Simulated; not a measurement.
In doubt: one-shot GW on d or f shells is unsure, so the values of those runs are not to be relied on.

Rows from a G0W0 calculation on Si3NiP4 (I-42m) (G0W0 on LDA+U, plane waves, PAW; 4×4×4 mesh, 574 empty bands, screening to 150 eV), in eV. Spin-orbit coupling is left out.

| row | k | band | start | Σx | Σc at the solution | Vxc |
| --- | --- | --- | --- | --- | --- | --- |
| A | Γ | v1 | 8.444 | -21.895 | 1.911 | -20.285 |
| B | Γ | c1 | 9.000 | -16.425 | -2.198 | -19.221 |
| C | (-0.500, -0.500, -0.500) | c2 | 8.922 | -13.614 | -2.849 | -17.004 |
| D | (-0.500, -0.500, -0.500) | v1 | 7.433 | -20.835 | 2.396 | -18.726 |
| E | Γ | c2 | 9.229 | -11.484 | -3.573 | -15.532 |
| F | (-0.500, -0.500, -0.500) | c1 | 8.841 | -8.626 | -3.870 | -12.818 |

**Question.** Give the quasiparticle energies and the shift of each level.

The quasiparticle equation reads E = start + Σx + Σc(E) − Vxc.

| row | E (eV) | shift (eV) |
| --- | --- | --- |
| A | 8.745 | +0.301 |
| B | 9.598 | +0.598 |
| C | 9.464 | +0.542 |
| D | 7.719 | +0.286 |
| E | 9.704 | +0.475 |
| F | 9.163 | +0.322 |

Limits: not at the basis limit; no spin polarisation; d states lean on the start; coarse k mesh.

Cost of the run (G0W0, LDA+U, Si3NiP4, 8 atoms, k-mesh 4×4×4, cutoff 420 eV, 574 empty bands, screening cutoff 150 eV, contour deformation): 47 s of wall time on 1 × NVIDIA H100 80GB HBM3 (shared by up to 6 runs) with 3 threads of AMD EPYC 7R13 (Zen 3), shared host.

[Runs of the session that timed out or met a known fault of the program may be left out.]

[Cells called generated may have been cut or substituted from an entry of the Crystallography Open Database or the Materials Project.]

[Hosts, paths, dates, database ids (printed as entryN), source tags and the programs' standing remarks are cut or masked in the printed files.]
